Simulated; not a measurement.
**Phonons of WC (Qusongite, P-6m2) against volume**

Aim: how do the optical modes of WC (Qusongite, P-6m2) move with volume?

Main program and level: unnamed code; DFT LDA, scalar-relativistic, plane waves, PAW; PAW set soft_1.

This is a report of a sequence of runs, with most program output left out.

## 1. Set-up

Symmetry: P-6m2, No. 187, hexagonal system. Conventional cell: a = 2.907 Å, b = 2.907 Å, c = 2.837 Å, α = 90.00°, β = 90.00°, γ = 120.00°. Nearest to C lie 6 W at 2.20 Å. Nearest to W lie 6 C at 2.20 Å. Farther neighbours are not listed.

## 2. A rough relaxation first

A rough relaxation comes first, because large forces or stress need no tight tolerances yet.

input.yaml

```yaml
crystal:
  lattice:
    - [2.9065, 0.0, 0.0]
    - [-1.45325, 2.5171028361, 0.0]
    - [0.0, 0.0, 2.8366]
  atoms:
    - { symbol: C, position: [0.66666667, 0.33333333, 0.5] }
    - { symbol: W, position: [0.0, 0.0, 0.0] }
kpoints:
  mp_grid: { grid: [9, 9, 8] }
hamiltonian:
  xc: lda
  pseudopotentials: { kind: paw, paw: { folder: soft_1 }, xc_functional: pbe }
scf:
  occupations: { method: gaussian, width: 0.1 }
output:
  forces: true
  stress: true
  eigenvalues: true
relax:
  adjacent_minimum: "off"
  f_tol: 0.05
  max_steps: 80
  cell: { stress_tol: 0.5 }
```

Launch:

```sh
> dft run input.yaml --threads 4 --pin off --max-ram 10240MiB --backend cpu --events-out ev --progress --plain --runs-dir out
```

Run time: 3.7 s. Hardware: 4 threads of Intel Xeon at 2.70GHz, shared host; peak memory 0.35 GiB.

The steps of the relaxation:

```tsv
step	energy less that of the first step (eV)	largest force component (eV/Å)	pressure (GPa)	volume (Å³)
1	0.0000	0.0000	-9.67	20.75
2	-0.0114	0.0000	5.68	20.00
3	-0.0154	0.0000	-0.11	20.28
4	-0.0159	0.0000	-0.22	20.28
5	-0.0159	0.0000	0.00	20.27
6*	-0.0152	0.0000	-0.04	20.27
```

Relaxation steps marked * repeat the geometry before them on a plane-wave basis chosen anew for their cell, so energy and pressure can jump there.

Forces are held to the 12 operations that the run works with; a distortion that breaks them can't arise in this run.

```tsv
conventional cell, symmetrised	before	after	change
a (Å)	2.907	2.885	-0.7 %
b (Å)	2.907	2.885	-0.7 %
c (Å)	2.837	2.811	-0.9 %
volume (Å³/atom)	10.38	10.13	-2.3 %
```

Final coordinates:

```xyz
2
Lattice="2.8854 0.0000 0.0000 -1.4427 2.4988 0.0000 0.0000 0.0000 2.8109" Properties=species:S:1:pos:R:3 pbc="T T T"
C     1.4427    0.8329    1.4055
W     0.0000    0.0000    0.0000
```

Numbers from this step:

| Quantity | Value |
| --- | --- |
| pressure | -0.04369 GPa |
| volume per atom | 10.13 Å³ |
| gap on the k-mesh | 0 eV |

In this step the volume went from 10.38 to 10.13 Å³/atom.

## 3. Bringing the structure to rest

The cell and atoms are relaxed, since residual forces and stress would shift the frequencies.

input.yaml, the sections that differ from step 2:

```yaml
crystal:
  lattice:
    - [2.8853862765, 0.0, 0.0]
    - [-1.4426931383, 2.4988178152, 0.0]
    - [0.0, 0.0, 2.81091428]
  atoms:
    - { symbol: C, position: [0.6666666667, 0.3333333333, 0.5] }
    - { symbol: W, position: [0.0, 0.0, 0.0] }
kpoints:
  mp_grid: { grid: [18, 18, 14] }
relax:
  adjacent_minimum: "off"
  f_tol: 0.005
  max_steps: 80
  cell: { stress_tol: 0.05 }
# hamiltonian, scf, output: as in step 2
```

Wall time 12 s (4 threads); peak memory 0.47 GiB; 42 s of CPU time.

Little changed from the start: no atom moved by 0.005 Å and no cell edge by 0.1 %.

This step gave:

- pressure: -0.001205 GPa

In this step the volume went from 10.13 to 10.13 Å³/atom.

## 4. Tight relaxation

Phonons need small forces and stress, so the relaxation is finished with tight tolerances on 18×18×16 k points.

input.yaml, the sections that differ from step 3:

```yaml
crystal:
  lattice:
    - [2.8839103237, 0.0, 0.0]
    - [-1.4419551619, 2.4975396026, 0.0]
    - [0.0, 0.0, 2.8128714628]
  atoms:
    - { symbol: C, position: [0.6666666667, 0.3333333333, 0.5] }
    - { symbol: W, position: [0.0, 0.0, 0.0] }
kpoints:
  mp_grid: { grid: [18, 18, 16] }
scf:
  occupations: { method: methfessel_paxton, width: 0.2 }
relax:
  adjacent_minimum: "off"
  f_tol: 0.001
  max_steps: 60
  cell: { stress_tol: 0.01 }
# hamiltonian, output: as in step 3
```

It took 14 s on 4 threads; peak memory 0.48 GiB; 51 s of CPU time.

Little changed from the start: no atom moved by 0.005 Å and no cell edge by 0.1 %.

Numbers from this step:

* pressure: 8.72e-5 GPa

The forces vanish by symmetry and the pressure is 0.000 GPa, within the tolerances set. The cell now holds 10.13 Å³/atom.

## 5. Zone-centre response at rest

Phonons follow from the second derivative of the energy, found here by linear response.

The modes at rest are the reference of the series.

input.yaml, the sections that differ from step 4:

```yaml
crystal:
  lattice:
    - [2.8839292816, 0.0, 0.0]
    - [-1.4419646408, 2.4975560206, 0.0]
    - [0.0, 0.0, 2.8128330472]
  atoms:
    - { symbol: C, position: [0.6666666667, 0.3333333333, 0.5] }
    - { symbol: W, position: [0.0, 0.0, 0.0] }
output:
  eigenvalues: true
phonons:
  method: dfpt
# kpoints, hamiltonian, scf: as in step 4
# relax: removed
```

Wall time 33 s (4 threads); peak memory 0.9 GiB; 1.8 min of CPU time.

This step gave:

- sum-rule residual before enforcement: 4.22e-5 eV/Å²
- point group: -6m2
- highest optical mode at the zone centre (no LO-TO term): 626.6 cm⁻¹
- lowest optical zone-centre mode: 601.3 cm⁻¹

Patterns of degenerate modes are one choice out of their space. Modes at Γ, with each element's share of the kinetic energy:

```tsv
mode	frequency (cm⁻¹)	symmetry	C %	W %
1	0.0	acoustic	6	94
2	0.0	acoustic	6	94
3	0.0	acoustic	6	94
4	601.3	A2''	94	6
5	626.6	E'	94	6
6	626.6	E'	94	6
```

Displacements in mode 4 (601.3 cm⁻¹), the largest set to 1:
```
C1   0.00  0.00  1.00
W2   0.00  0.00 -0.07
```

Displacements in mode 5 (626.6 cm⁻¹), the largest set to 1:
```
C1   0.00  1.00  0.00
W2   0.00 -0.07  0.00
```

Before it was imposed, the acoustic sum rule was missed by 4.2e-5 eV/Å². Small misses are needed for a sound result but don't prove that mesh and cutoff are converged. The lowest optical mode is real, 601 cm⁻¹.

## 6. A member of the series: 1.06 times the volume at rest

The cell is set to 1.06 times the volume at rest, and shape and atoms relax at that volume.

input.yaml, the sections that differ from step 5:

```yaml
crystal:
  lattice:
    - [2.9440008909, 0.0, 0.0]
    - [-1.4720004454, 2.5495795603, 0.0]
    - [0.0, 0.0, 2.861166689]
  atoms:
    - { symbol: C, position: [0.6666666667, 0.3333333333, 0.5] }
    - { symbol: W, position: [0.0, 0.0, 0.0] }
output:
  forces: true
  stress: true
  eigenvalues: true
relax:
  adjacent_minimum: "off"
  f_tol: 0.001
  max_steps: 60
  cell: { stress_tol: 0.01, fix: [volume] }
# kpoints, hamiltonian, scf: as in step 5
# phonons: removed
```

It took 13 s on 4 threads; peak memory 0.48 GiB; 46 s of CPU time.

Step by step:

```tsv
step	energy less that of the first step (eV)	largest force component (eV/Å)	pressure (GPa)	volume (Å³)
1	0.0000	0.0000	-21.76	21.48
2	0.0003	0.0000	-21.52	21.48
3	-0.0001	0.0000	-21.69	21.48
4*	-0.0001	0.0000	-21.69	21.48
```

Relaxation steps marked * repeat the geometry before them on a plane-wave basis chosen anew for their cell, so energy and pressure can jump there. Relaxation step 2 was tried and not accepted.

The run keeps the 12 symmetry operations that it works with, so distortions that break them were not tested.

```tsv
conventional cell, symmetrised	before	after	change
a (Å)	2.944	2.946	+0.1 %
b (Å)	2.944	2.946	+0.1 %
c (Å)	2.861	2.858	-0.1 %
volume (Å³/atom)	10.74	10.74	+0.0 %
```

The relaxed structure:

```xyz
2
Lattice="2.9458 0.0000 0.0000 -1.4729 2.5511 0.0000 0.0000 0.0000 2.8577" Properties=species:S:1:pos:R:3 pbc="T T T"
C     1.4729    0.8504    1.4289
W     0.0000    0.0000    0.0000
```

This step gave:

```
pressure        : -21.69 GPa
volume per atom : 10.74 Å³
```

The forces vanish by symmetry, at a pressure of -21.69 GPa.

## 7. Zone-centre modes of the member: 1.06 times the volume at rest

The zone-centre modes follow for 1.06 times the volume at rest.

input.yaml, the sections that differ from step 6:

```yaml
crystal:
  lattice:
    - [2.9457780214, 0.0, 0.0]
    - [-1.4728890107, 2.5511186005, 0.0]
    - [0.0, 0.0, 2.8577155581]
  atoms:
    - { symbol: C, position: [0.6666666667, 0.3333333333, 0.5] }
    - { symbol: W, position: [0.0, 0.0, 0.0] }
output:
  eigenvalues: true
phonons:
  method: dfpt
# kpoints, hamiltonian, scf: as in step 6
# relax: removed
```

It took 32 s on 4 threads; peak memory 0.94 GiB.

Numbers from this step:

| Property | Result |
| --- | --- |
| sum-rule residual before enforcement | 1.52e-5 eV/Å² |
| highest optical mode at the zone centre (no LO-TO term) | 568.9 cm⁻¹ |
| lowest optical zone-centre mode | 523.7 cm⁻¹ |

Patterns of degenerate modes are one choice out of their space. Modes at Γ, with each element's share of the kinetic energy:

```tsv
mode	frequency (cm⁻¹)	symmetry	C %	W %
1	0.0	acoustic	6	94
2	0.0	acoustic	6	94
3	0.0	acoustic	6	94
4	523.7	A2''	94	6
5	568.9	E'	94	6
6	568.9	E'	94	6
```

Displacements in mode 4 (523.7 cm⁻¹), the largest set to 1:
```
C1   0.00  0.00  1.00
W2   0.00  0.00 -0.07
```

Displacements in mode 5 (568.9 cm⁻¹), the largest set to 1:
```
C1   0.00  1.00  0.00
W2   0.00 -0.07  0.00
```

The lowest optical mode is real, 524 cm⁻¹, and the highest lies at 568.9 cm⁻¹.

Between step 5 and this run (volume ratio 1.06) the value for the highest optical mode at the zone centre (no LO-TO term) moves from 627 cm⁻¹ to 569 cm⁻¹ (-9 %).

## 8. A member of the series: 0.9 times the volume at rest

The cell is set to 0.9 times the volume at rest, and shape and atoms relax at that volume.

input.yaml, the sections that differ from step 7:

```yaml
crystal:
  lattice:
    - [2.7778951712, 0.0, 0.0]
    - [-1.3889475856, 2.4057277873, 0.0]
    - [0.0, 0.0, 2.7285000923]
  atoms:
    - { symbol: C, position: [0.6666666667, 0.3333333333, 0.5] }
    - { symbol: W, position: [0.0, 0.0, 0.0] }
output:
  forces: true
  stress: true
  eigenvalues: true
relax:
  adjacent_minimum: "off"
  f_tol: 0.001
  max_steps: 60
  cell: { stress_tol: 0.01, fix: [volume] }
# kpoints, hamiltonian, scf: as in step 7
# phonons: removed
```

Wall time 12 s (4 threads); peak memory 0.47 GiB.

The steps of the relaxation:

```tsv
step	energy less that of the first step (eV)	largest force component (eV/Å)	pressure (GPa)	volume (Å³)
1	0.0000	0.0000	55.48	18.23
2	0.0001	0.0000	55.27	18.23
3	-0.0001	0.0000	55.39	18.23
4*	-0.0001	0.0000	55.39	18.23
```

Relaxation steps marked * repeat the geometry before them on a plane-wave basis chosen anew for their cell, so energy and pressure can jump there. Relaxation step 2 was tried and not accepted.

Forces are held to the 12 operations that the run works with; a distortion that breaks them can't arise in this run.

```tsv
conventional cell, symmetrised	before	after	change
a (Å)	2.778	2.776	-0.1 %
b (Å)	2.778	2.776	-0.1 %
c (Å)	2.729	2.732	+0.1 %
volume (Å³/atom)	9.12	9.12	-0.0 %
```

The relaxed structure:

```xyz
2
Lattice="2.7763 0.0000 0.0000 -1.3881 2.4043 0.0000 0.0000 0.0000 2.7317" Properties=species:S:1:pos:R:3 pbc="T T T"
C     1.3881    0.8014    1.3658
W     0.0000    0.0000    0.0000
```

This step gave:

```yaml
pressure: 55.39 GPa
volume_per_atom: 9.117 Å³
```

The forces vanish by symmetry, at a pressure of 55.39 GPa.

## 9. Modes of this member: 0.9 times the volume at rest

The zone-centre modes follow for 0.9 times the volume at rest.

input.yaml, the sections that differ from step 8:

```yaml
crystal:
  lattice:
    - [2.7762898998, 0.0, 0.0]
    - [-1.3881449499, 2.4043375815, 0.0]
    - [0.0, 0.0, 2.7316562825]
  atoms:
    - { symbol: C, position: [0.6666666667, 0.3333333333, 0.5] }
    - { symbol: W, position: [0.0, 0.0, 0.0] }
output:
  eigenvalues: true
phonons:
  method: dfpt
# kpoints, hamiltonian, scf: as in step 8
# relax: removed
```

It took 27 s on 4 threads; peak memory 0.87 GiB; 89 s of CPU time.

This step gave:

```yaml
sum_rule_residual_before_enforcement: 3.50e-5 eV/Å²
highest_optical_mode_at_the_zone_centre_no_lo_to_term: 742.9 cm⁻¹
lowest_optical_zone_centre_mode: 737.8 cm⁻¹
```

Patterns of degenerate modes are one choice out of their space. The modes at Γ (shares of kinetic energy by element, %):

```tsv
mode	frequency (cm⁻¹)	symmetry	C %	W %
1	0.0	acoustic	6	94
2	0.0	acoustic	6	94
3	0.0	acoustic	6	94
4	737.8	E'	94	6
5	737.8	E'	94	6
6	742.9	A2''	94	6
```

The lowest optical mode is real, 738 cm⁻¹, and the highest lies at 742.9 cm⁻¹.

Between step 5 and this run (volume ratio 0.9) the value for the highest optical mode at the zone centre (no LO-TO term) moves from 627 cm⁻¹ to 743 cm⁻¹ (+19 %).

## 10. All members side by side

The members are set side by side, also those not shown above.

Each row is one cell with its response, relaxed at fixed volume as far as symmetry leaves anything free; energies are extrapolated to zero smearing, and E0 is that at rest; shape and atoms are relaxed in each cell where symmetry leaves them free; all runs use 18×18×16 k points and Methfessel-Paxton smearing of 0.2 eV. State of the crystal along the series:

```tsv
volume ratio	V (Å³/atom)	pressure (GPa)	E - E0 (meV/atom)	first cell vector (Å)	third cell vector (Å)
0.9	9.117	55.39	159.9	2.776	2.732
0.92	9.32	41.87	98.51	2.798	2.749
0.94	9.522	29.71	53.38	2.82	2.765
0.96	9.725	18.75	22.87	2.842	2.781
0.98	9.928	8.885	5.513	2.863	2.797
0.99	10.03	4.326	1.348	2.873	2.805
1	10.13	8.72e-5	0	2.884	2.813
1.02	10.33	-8.001	5.154	2.905	2.828
1.04	10.54	-15.21	19.92	2.925	2.843
1.06	10.74	-21.69	43.33	2.946	2.858
```

Each mode is tracked from rest by its pattern, and modes that stay within 0.3 cm⁻¹ of each other stand once; shape and atoms are relaxed in each cell where symmetry leaves them free; all runs use 18×18×16 k points and Methfessel-Paxton smearing of 0.2 eV. Optical modes along the series:

```tsv
V (Å³/atom)	mode 4 A2'' (cm⁻¹)	mode 5 E' (cm⁻¹)
9.117	742.9	737.8
9.32	713.1	714.2
9.522	684.1	691.2
9.725	655.8	669
9.928	628.2	647.4
10.03	614.7	636.9
10.13	601.3	626.6
10.33	575	606.6
10.54	549.1	587.4
10.74	523.7	568.9
```

From cubic fits (parabolas where under five rows exist) of ln ω and P against ln V through the rows within about 4 % of rest: γ = −d ln ω / d ln V and dω/dP = γ ω / B. Slopes at rest:

```tsv
mode	fitted frequency at rest (cm⁻¹)	Grüneisen parameter γ	dω/dP (cm⁻¹/GPa)
mode 4 A2''	601.4	2.21	3.16
mode 5 E'	626.6	1.63	2.42
```

## 11. Results

```json
{
  "members": "10",
  "highest optical mode at the zone centre (no LO-TO term), at rest": "626.6 cm⁻¹",
  "bulk modulus at rest": "421 GPa",
  "mode 4 A2'', γ": "2.21",
  "mode 5 E', γ": "1.63"
}
```

What this shows: The series spans -21.7 to 55.4 GPa, and the slope at rest gives a bulk modulus of 421 GPa. Among the modes in the table of slopes γ runs from 1.63 (mode 5 E') to 2.21 (mode 4 A2''). One k mesh and one cutoff serve the ground states and modes of all volumes. These are harmonic frequencies at zero temperature: anharmonic shifts, linewidths and thermal expansion are left out. Spin-orbit coupling is left out, which can matter for the heavy elements here. With no gap, or one that is small against the smearing, the frequencies hang on the k mesh and the smearing, most of all near Kohn anomalies. The PAW files were made for PBE; the program adapts parts of them to the functional of the run, but their partial waves stay those of PBE, an approximation that was not tested in this session. Only the zone centre was solved, so an instability at another wavevector cannot show here.

[Logs are printed without paths, hosts, clocks, repeated set-up lines and the standing remarks that a program may print on its own settings, such as how far it seeks lower states.]

[Hosts, paths, dates, database ids (printed as entryN), source tags and the programs' standing remarks are cut or masked in the printed files.]
